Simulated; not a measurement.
# Elastic response of glassy 96GeO2-4CaO (mol %) (71 atoms): runs compared

How stiff is glassy 96GeO2-4CaO (mol %) (71 atoms), and how do its levels respond to strain?

Computed with an electronic-structure code: Kohn-Sham DFT, PBE, PAW (set soft_2), plane waves.

## (1) The cell as built

The cell holds 71 atoms: 23 Ge, 1 Ca and 47 O. Its edges and angles: a = 10.460 Å, b = 10.460 Å, c = 10.460 Å, α = 90.0°, β = 90.0°, γ = 90.0°. 71 atoms (23 Ge, 1 Ca, 47 O) placed at random at 3.67 g/cm³, melted at 4000 K for 10 ps at fixed volume with the Morse and Coulomb pair potential with partial charges (Pedone, Malavasi, Menziani, Cormack and Segre, J. Phys. Chem. B 110, 11780 (2006)). Quenched from 2500 K to 300 K at 500 K/ps and fixed volume, held 10 ps at zero pressure.

Limits known from the start: The quench rate of 500 K/ps far exceeds what a furnace or splat quench reaches, so expect more defects and frozen-in strain than in a real sample. The network of bonds at the start is that of the classical potential that made the cell, and needn't be the one that DFT or experiment would give. Sampling is at Γ alone.

## (2) The reference run

The reference is a single point at the end of the relaxation.

Every strained cell starts from the geometry of this run, and its atoms are relaxed with the cell held.

Its input, with most atom lines left out:

```yaml
crystal:
  lattice:
    - [10.23255, -0.11476, -0.14746]
    - [-0.11476, 10.24983, 0.08869]
    - [-0.14746, 0.08869, 10.28325]
  atoms:
    - { symbol: Ge, position: [0.52206, 0.60664, 0.65873] }
    - { symbol: Ge, position: [0.38585, 0.5371, 0.37814] }
    - { symbol: Ge, position: [0.0938, 0.19773, 0.11906] }
    - { symbol: Ge, position: [0.79157, 0.08971, 0.41722] }
    - { symbol: Ge, position: [0.59356, 0.11457, 0.17519] }
    - { symbol: Ge, position: [0.95532, 0.79593, 0.76436] }
    - { symbol: Ge, position: [0.21105, 0.44199, 0.97509] }
    [... atom lines 8 to 71 left out ...]
kpoints:
  mp_grid: { grid: [1, 1, 1] }
hamiltonian:
  xc: pbe
scf:
  occupations: { method: fermi_dirac, width: 0.05 }
output:
  forces: true
  stress: true
  populations: intrinsic
  dos:
    method: { smearing: { sigma: 0.1 } }
    de: 0.1
    projected: { site_lists: { Ca: [Ca], Ge: [Ge], O: [O] } }
  eigenvalues: true
  write_density: true
  write_potential: true
  volumetric_format: npy
  elf: true
```

```
free energy per atom   : -1792.4728 eV/atom
r.m.s. force component : 0.00593 eV/Å
pressure               : -0.01516 GPa
```

Filled and empty levels are parted by 2.14 eV (at Γ alone); a semilocal functional tends to put such gaps too low. In a disordered cell it changes from sample to sample, and tail or defect levels can set it.

## (3) The runs

Each row is one run, on 4 threads of Arm Neoverse V2, shared host. The free energy is the program's total, comparable only between runs with the same functional, potentials and atoms.

```tsv
run	atoms	outcome	ionic steps, all passes	free energy (eV)	time	host memory (GiB)
Single point at the start	71	converged	-	-127255.406	13 s	1.5
Cell and atoms relaxed	71	converged	20	-127265.569	3.4 min	1.5
Single point at the relaxed geometry	71	converged	-	-127265.569	17 s	1.4
Volume -3 %	71	converged	12	-127265.513	2.3 min	1.4
Volume +3 %	71	converged	7	-127265.458	83 s	1.5
Volume -6 %	71	converged	13	-127265.152	2.3 min	1.4
Volume +6 %	71	converged	29	-127265.510	5.5 min	1.5
Volume -10 %	71	converged	14	-127264.224	2.3 min	1.4
Stretched by 1 % along x	71	converged	3	-127265.537	33 s	1.4
Compressed by 1 % along x	71	converged	4	-127265.545	45 s	1.4
Sheared by 2 % in xy	71	converged	4	-127265.534	42 s	1.4
```

In some runs the program notes that the SCF threshold is loose for the stress.

## (4) Pressure against volume

Atoms are relaxed at each volume, in the scaled cell.

```tsv
volume change (%)	volume (Å³/atom)	energy change (meV/atom)	pressure (GPa)	largest move on relaxing (Å)	bonds	gap (eV)
-10	13.666	18.94	4.62	0.69	-	2.30
-6	14.273	5.87	2.50	0.71	-	2.29
-3	14.729	0.79	1.20	0.78	-	2.24
+0	15.184	0.00	-0.02	-	-	2.14
+3	15.640	1.56	-1.05	0.16	-	2.04
+6	16.095	0.83	-1.19	1.32	-	1.92
```

## (5) Uniaxial strain and shear

Stress (GPa, compression positive) less that of the relaxed cell, atoms relaxed:

```tsv
strain	xx	yy	zz	xy	energy change (meV/atom)
stretched by 1 % along x	-0.839	-0.270	-0.337	-0.021	0.45
compressed by 1 % along x	0.721	0.243	0.265	0.018	0.34
sheared by 2 % in xy	-0.054	0.060	0.049	-0.489	0.49
```

## (6) Findings

The bulk modulus, from the slope of pressure against ln V over the three points nearest the relaxed volume, is 37.4 GPa; a quadratic over all points gives a pressure derivative of about 8.2. At -10 %, -6 %, -3 % and +6 % some atom moved by over 0.5 Å on relaxing, so those points may sit in another local minimum. The curvature of the energy over the same three points gives 27.5 GPa instead, so stress and energy disagree and the modulus is uncertain by that much. The gap goes from 2.30 eV at the smallest volume to 1.92 eV at the largest, -2.4 eV per unit of ln V by a straight line, on the run's k-points. In the Cartesian axes of the cell, finite differences give C11 = 78.0, C12 = 25.7, C13 = 30.1 and C66 = 24.4 GPa (the shear of 2 % is the engineering strain, εxy = 0.01). The mean of C11, C12 and C13, which equals the bulk modulus in a cubic or isotropic solid, is 44.6 GPa: it lies 19 % over the bulk modulus from the volumes. For an isotropic solid C66 would equal (C11 − C12)/2 = 26.2 GPa; so small a sample needn't be isotropic, and C66 rests on one shear. With the bulk modulus and C66 as K and G, Young's modulus would be about 60 GPa and Poisson's ratio 0.23.

Caveats: Strains are finite and relaxations stop at the force tolerance of the input, which can leave moduli too stiff; they are those of a static cell at zero temperature. Volumes are changed with the cell's shape held, so in an anisotropic solid the modulus lies over the one under free hydrostatic load. The program notes that the SCF threshold of the relaxations is loose for the stress.

The DFT runs together took 20 min of wall time.

[Logs are printed without paths, hosts, clocks, repeated set-up lines and the standing remarks that a program may print on its own settings, such as how far it seeks lower states.]

[Hosts, paths, dates, database ids (printed as entryN), source tags and the programs' standing remarks are cut or masked in the printed files.]
